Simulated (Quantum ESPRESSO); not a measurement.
# BP (F-43m): phonons by level of theory

Aim: how far do the phonons of BP (F-43m) hang on the functional and the potentials?

Method: DFT LDA, scalar-relativistic, plane waves, PseudoDojo norm-conserving pseudopotentials, in Quantum ESPRESSO 7.5.

The experiments to compare with:

For BP, zinc blende (metal-flux-grown single crystal, 100 K), “Thermal expansion coefficients of high thermal conducting BAs and BP materials” (2019, arxiv:1906.04101) gives, by single-crystal XRD (Mo K-alpha): lattice constant a (cubic a at 100 K) 4.5383 ± 0.0008 Å.

“Boron phosphide under pressure: in situ study by Raman scattering and X-ray diffraction” (2015, arxiv:1505.05714) reports for BP, zinc blende, by Raman scattering, 514.5 nm, backscattering (synthetic BP; powder or crystal not specified, 300 K): Raman mode (TO at Gamma (T2), ambient spectrum) 794 cm⁻¹ [very weak band; the pressure fit in the same paper quotes about 797 cm-1].

**1. The structure**

The structure is cubic, space group F-43m (No. 216). Conventional cell: a = 4.538 Å, b = 4.538 Å, c = 4.538 Å, α = 90.00°, β = 90.00°, γ = 90.00°. Nearest to B lie 4 P at 1.97 Å. Nearest to P lie 4 B at 1.97 Å. Farther neighbours are not listed.

**2. A first look**

Before anything dear is run, a loose run with smearing shows whether this is a metal and how far the cell is from rest.

probe.in

```
 &control
    calculation='scf',
    prefix='x',
    outdir='./tmp',
    pseudo_dir='./pseudo',
    tprnfor=.true.,
    tstress=.true.,
    verbosity='high',
 /
 &system
    ibrav=0,
    nat=2,
    ntyp=2,
    ecutwfc=76.0,
    occupations='smearing',
    smearing='gaussian',
    degauss=0.01,
 /
 &electrons
    conv_thr=1.0d-07,
    mixing_beta=0.7,
    electron_maxstep=100,
 /
ATOMIC_SPECIES
 B      10.8100  B.upf
 P      30.9738  P.upf
CELL_PARAMETERS angstrom
    -2.269000000    0.000000000    2.269000000
     0.000000000    2.269000000    2.269000000
    -2.269000000    2.269000000    0.000000000
ATOMIC_POSITIONS crystal
 B      0.000000000   0.000000000   0.000000000
 P      0.250000000   0.250000000   0.250000000
K_POINTS automatic
 6 6 6 0 0 0
```

Run with:

```bash
$ OMP_NUM_THREADS=1 mpirun -n 4 pw.x -nk 4 -in probe.in > probe.out
```

What it wrote:

```text
[banners, grids, parts of the stress and lines that vanish by symmetry left out]
Program PWSCF v.7.5
     Message from routine setup:
     using ibrav=0 with symmetry is DISCOURAGED, use correct ibrav instead
[...]
kinetic-energy cutoff     =      76.0000  Ry
     charge density cutoff     =     304.0000  Ry
     scf convergence threshold =      1.0E-07
[...]
Exchange-correlation= SLA  PW   NOGX NOGC
                           (   1   4   0   0   0   0   0)
[...]
24 Sym. Ops. (no inversion) found
[...]
(     0          1          0      )
                  (     0          0          1      )
[...]
(  0.0000000  1.0000000  0.0000000 )
                  ( -0.0000000 -0.0000000  1.0000000 )
[...]
(     1          0         -1      )
                  (     0          0         -1      )
[...]
(  0.0000000  1.0000000  0.0000000 )
[...]
(    -1          0          1      )
                  (    -1          0          0      )
[...]
( -0.0000000 -0.0000000  1.0000000 )
                  (  0.0000000 -1.0000000 -0.0000000 )
[...]
number of k points=    16  Gaussian smearing, width (Ry)=  0.0100
[...]
End of self-consistent calculation
[...]
the Fermi energy is     9.6465 ev
!    total energy              =     -19.88979683 Ry
[...]
convergence has been achieved in   6 iterations
[...]
atom    1 type  1   force =    -0.00000000   -0.00000000    0.00000000
     atom    2 type  2   force =     0.00000000    0.00000000   -0.00000000
[...]
Total force =     0.000000     Total SCF correction =     0.000000
[...]
total   stress  (Ry/bohr**3)                   (kbar)     P=      -54.66
[...]
XML data file, charge density, pseudopotentials, collected wavefunctions

   JOB DONE.
```

Elapsed: 2.4 s, on 4 MPI ranks of Arm Neoverse N1, shared host; 9.3 s of CPU time.

Numbers from this step:

* volume per atom: 11.68 Å³
* pressure: -5.466 GPa
* gap on the k-mesh: 1.315 eV

A gap of 1.3 eV opens on this mesh, so the crystal is taken as an insulator; the start stands at -5.5 GPa.

**3. Relaxation**

The relaxation runs at a cutoff a fifth above that of the response, since stress converges more slowly with the basis than frequencies do. Forces and stress are brought to rest with tight thresholds.

relax.in

```
 &control
    calculation='vc-relax',
    prefix='x',
    outdir='./tmp',
    pseudo_dir='./pseudo',
    tprnfor=.true.,
    tstress=.true.,
    forc_conv_thr=2.0d-05,
    etot_conv_thr=1.0d-07,
    nstep=40,
 /
 &system
    ibrav=0,
    nat=2,
    ntyp=2,
    ecutwfc=91,
    occupations='fixed',
    nbnd=6,
 /
 &electrons
    conv_thr=1.0d-11,
    mixing_beta=0.7,
    electron_maxstep=100,
 /
 &ions
 /
 &cell
    press_conv_thr=0.2,
 /
ATOMIC_SPECIES
 B      10.8100  B.upf
 P      30.9738  P.upf
CELL_PARAMETERS angstrom
    -2.269000000    0.000000000    2.269000000
     0.000000000    2.269000000    2.269000000
    -2.269000000    2.269000000    0.000000000
ATOMIC_POSITIONS crystal
 B      0.000000000   0.000000000   0.000000000
 P      0.250000000   0.250000000   0.250000000
K_POINTS automatic
 12 12 12 0 0 0
```

Run with:

```bash
$ OMP_NUM_THREADS=1 mpirun -n 4 pw.x -nk 4 -in relax.in > relax.out
```

What it wrote:

```text
[banners, grids, parts of the stress and lines that vanish by symmetry left out]
[banner, memory and clock lines left out]
Program PWSCF v.7.5

[...]
kinetic-energy cutoff     =      91.0000  Ry
     charge density cutoff     =     364.0000  Ry
     scf convergence threshold =      1.0E-11
[...]
energy convergence thresh.=      1.0E-07
     force convergence thresh. =      2.0E-05
     press convergence thresh. =      2.0E-01
     Exchange-correlation= SLA  PW   NOGX NOGC
                           (   1   4   0   0   0   0   0)
[...]
24 Sym. Ops. (no inversion) found
[...]
number of k points=    72
[...]
End of self-consistent calculation
[...]
highest occupied, lowest unoccupied level (ev):     9.0219   10.2200
!    total energy              =     -19.89113604 Ry
[...]
convergence has been achieved in   8 iterations
[...]
atom    1 type  1   force =     0.00000000   -0.00000000    0.00000000
     atom    2 type  2   force =    -0.00000000    0.00000000   -0.00000000
     Total force =     0.000000     Total SCF correction =     0.000000
[...]
total   stress  (Ry/bohr**3)                   (kbar)     P=      -55.54
[...]
number of bfgs steps    =   0
[...]
CELL_PARAMETERS (angstrom)
[...]
ATOMIC_POSITIONS (crystal)
B                0.0000000000        0.0000000000       -0.0000000000
P                0.2500000000        0.2500000000        0.2500000000
[...]
New effective cutoffs (rho, wfc):  369.84   92.73
[...]
End of self-consistent calculation
[...]
highest occupied, lowest unoccupied level (ev):     9.4090   10.5729
!    total energy              =     -19.89212743 Ry
[...]
convergence has been achieved in   7 iterations
[...]
atom    1 type  1   force =     0.00000000   -0.00000000   -0.00000000
     atom    2 type  2   force =    -0.00000000   -0.00000000   -0.00000000
     Total force =     0.000000     Total SCF correction =     0.000000
[...]
total   stress  (Ry/bohr**3)                   (kbar)     P=       -9.36
[...]
number of bfgs steps    =   1
[...]
CELL_PARAMETERS (angstrom)
[...]
ATOMIC_POSITIONS (crystal)
B               -0.0000000000        0.0000000000       -0.0000000000
P                0.2500000000        0.2500000000        0.2500000000
[...]
New effective cutoffs (rho, wfc):  371.24   93.09
[...]
End of self-consistent calculation
[...]
highest occupied, lowest unoccupied level (ev):     9.4870   10.6440
!    total energy              =     -19.89215380 Ry
[...]
convergence has been achieved in   9 iterations
[...]
atom    1 type  1   force =    -0.00000000    0.00000000   -0.00000000
     atom    2 type  2   force =     0.00000000    0.00000000   -0.00000000
     Total force =     0.000000     Total SCF correction =     0.000000
[...]
total   stress  (Ry/bohr**3)                   (kbar)     P=        0.45
[...]
number of bfgs steps    =   2
[...]
CELL_PARAMETERS (angstrom)
[...]
ATOMIC_POSITIONS (crystal)
B               -0.0000000000       -0.0000000000        0.0000000000
P                0.2500000000        0.2500000000        0.2500000000
[...]
New effective cutoffs (rho, wfc):  371.18   93.07
[...]
End of self-consistent calculation
[...]
highest occupied, lowest unoccupied level (ev):     9.4834   10.6407
!    total energy              =     -19.89215387 Ry
[...]
convergence has been achieved in   6 iterations
[...]
atom    1 type  1   force =    -0.00000000   -0.00000000    0.00000000
     atom    2 type  2   force =     0.00000000    0.00000000    0.00000000
     Total force =     0.000000     Total SCF correction =     0.000000
[...]
total   stress  (Ry/bohr**3)                   (kbar)     P=       -0.00
[...]
bfgs converged in   4 scf cycles and   3 bfgs steps
[...]
End of BFGS Geometry Optimization
     Final enthalpy           =     -19.8921538656 Ry
     File ./tmp/x.bfgs deleted, as requested
[...]
CELL_PARAMETERS (angstrom)
[...]
ATOMIC_POSITIONS (crystal)
B               -0.0000000000       -0.0000000000        0.0000000000
P                0.2500000000        0.2500000000        0.2500000000
[...]
Final scf calculation at the relaxed structure.
[...]
kinetic-energy cutoff     =      91.0000  Ry
     charge density cutoff     =     364.0000  Ry
     scf convergence threshold =      1.0E-13
[...]
press convergence thresh. =      2.0E-01
     Exchange-correlation= SLA  PW   NOGX NOGC
                           (   1   4   0   0   0   0   0)
[...]
24 Sym. Ops. (no inversion) found
[...]
number of k points=    72
[...]
c_bands:  1 eigenvalues not converged
     c_bands:  1 eigenvalues not converged
     c_bands:  1 eigenvalues not converged
     c_bands:  1 eigenvalues not converged
[...]
c_bands:  1 eigenvalues not converged
     c_bands:  1 eigenvalues not converged
[...]
End of self-consistent calculation
[...]
highest occupied, lowest unoccupied level (ev):     9.4834   10.6408
!    total energy              =     -19.89215169 Ry
[...]
convergence has been achieved in  11 iterations
[...]
atom    1 type  1   force =    -0.00000000   -0.00000000   -0.00000000
     atom    2 type  2   force =     0.00000000    0.00000000   -0.00000000
     Total force =     0.000000     Total SCF correction =     0.000000
[...]
total   stress  (Ry/bohr**3)                   (kbar)     P=       -0.01
[...]
XML data file, charge density, pseudopotentials, collected wavefunctions
```

Wall time 40 s (4 MPI ranks).

The steps of the relaxation:

| step | energy less that of the first step (eV) | largest force (eV/Å) | pressure (GPa) | volume (Å³) |
| --- | --- | --- | --- | --- |
| 1 | 0.0000 | 0.0000 | -5.55 | 23.36 |
| 2 | -0.0135 | 0.0000 | -0.94 | 22.71 |
| 3 | -0.0138 | 0.0000 | 0.04 | 22.58 |
| 4 | -0.0138 | 0.0000 | 0.00 | 22.59 |
| 5 | -0.0138 | 0.0000 | 0.00 | 22.59 |

| conventional cell, symmetrised | before | after | change |
| --- | --- | --- | --- |
| a (Å) | 4.538 | 4.487 | -1.1 % |
| b (Å) | 4.538 | 4.487 | -1.1 % |
| c (Å) | 4.538 | 4.487 | -1.1 % |
| volume (Å³/atom) | 11.68 | 11.29 | -3.3 % |

Final coordinates:

```cif
data_structure
_symmetry_space_group_name_H-M 'P 1'
_symmetry_Int_Tables_number 1
_cell_length_a 3.1728
_cell_length_b 3.1728
_cell_length_c 3.1728
_cell_angle_alpha 60.000
_cell_angle_beta 60.000
_cell_angle_gamma 60.000
_cell_volume 22.59
loop_
_atom_site_label
_atom_site_type_symbol
_atom_site_fract_x
_atom_site_fract_y
_atom_site_fract_z
_atom_site_occupancy
B1 B 0.00000 0.00000 0.00000 1
P2 P 0.25000 0.25000 0.25000 1
```

The last row of the table of steps is pw.x's closing run on a basis chosen anew for the final cell, so its energy can jump.

Numbers from this step:

```yaml
volume_per_atom: 11.29 Å³
pressure: -0.001 GPa
gap_on_the_k_mesh: 1.157 eV
```

The volume changes by -3.3 % from the cell with which this run began.

**4. Ground state**

The response is built on this ground state, so it is converged far tighter than an energy would need. With a gap, occupations are fixed, which also allows the response to an electric field.

scf.in

```
 &control
    calculation='scf',
    prefix='x',
    outdir='./tmp',
    pseudo_dir='./pseudo',
    tprnfor=.true.,
    tstress=.true.,
 /
 &system
    ibrav=0,
    nat=2,
    ntyp=2,
    ecutwfc=76.0,
    occupations='fixed',
    nbnd=6,
 /
 &electrons
    conv_thr=1.0d-12,
    mixing_beta=0.7,
    electron_maxstep=100,
 /
ATOMIC_SPECIES
 B      10.8100  B.upf
 P      30.9738  P.upf
CELL_PARAMETERS angstrom
    -2.243535134    0.000000000    2.243535134
     0.000000000    2.243535134    2.243535134
    -2.243535134    2.243535134    0.000000000
ATOMIC_POSITIONS crystal
 B      0.000000000   0.000000000   0.000000000
 P      0.250000000   0.250000000   0.250000000
K_POINTS automatic
 12 12 12 0 0 0
```

Run with:

```bash
$ OMP_NUM_THREADS=1 mpirun -n 4 pw.x -nk 4 -in scf.in > scf.out
```

What it wrote:

```text
[banners, grids, parts of the stress and lines that vanish by symmetry left out]
[banner, memory and clock lines left out]
Program PWSCF v.7.5

[...]
kinetic-energy cutoff     =      76.0000  Ry
     charge density cutoff     =     304.0000  Ry
     scf convergence threshold =      1.0E-12
[...]
Exchange-correlation= SLA  PW   NOGX NOGC
                           (   1   4   0   0   0   0   0)
[...]
24 Sym. Ops. (no inversion) found
[...]
number of k points=    72
[...]
c_bands:  1 eigenvalues not converged
[...]
End of self-consistent calculation
[...]
highest occupied, lowest unoccupied level (ev):     9.4836   10.6408
!    total energy              =     -19.89209624 Ry
[...]
convergence has been achieved in  10 iterations
[...]
atom    1 type  1   force =     0.00000000   -0.00000000   -0.00000000
     atom    2 type  2   force =    -0.00000000    0.00000000    0.00000000
     Total force =     0.000000     Total SCF correction =     0.000000
[...]
total   stress  (Ry/bohr**3)                   (kbar)     P=       -0.44
[...]
XML data file, charge density, pseudopotentials, collected wavefunctions
```

Elapsed: 8.6 s, on 4 MPI ranks; 34 s of CPU time.

Read from the output:

* pressure: -0.04400 GPa

The cell stands at -0.044 GPa, close enough for phonons.

(Continued in part 2 of 6.)

[Host names and launcher messages were left out of these logs when they were recorded.]

[Logs are printed without paths, hosts, clocks, repeated set-up lines and the standing remarks that a program may print on its own settings, such as how far it seeks lower states.]

[Hosts, paths, dates, database ids (printed as entryN), source tags and the programs' standing remarks are cut or masked in the printed files.]
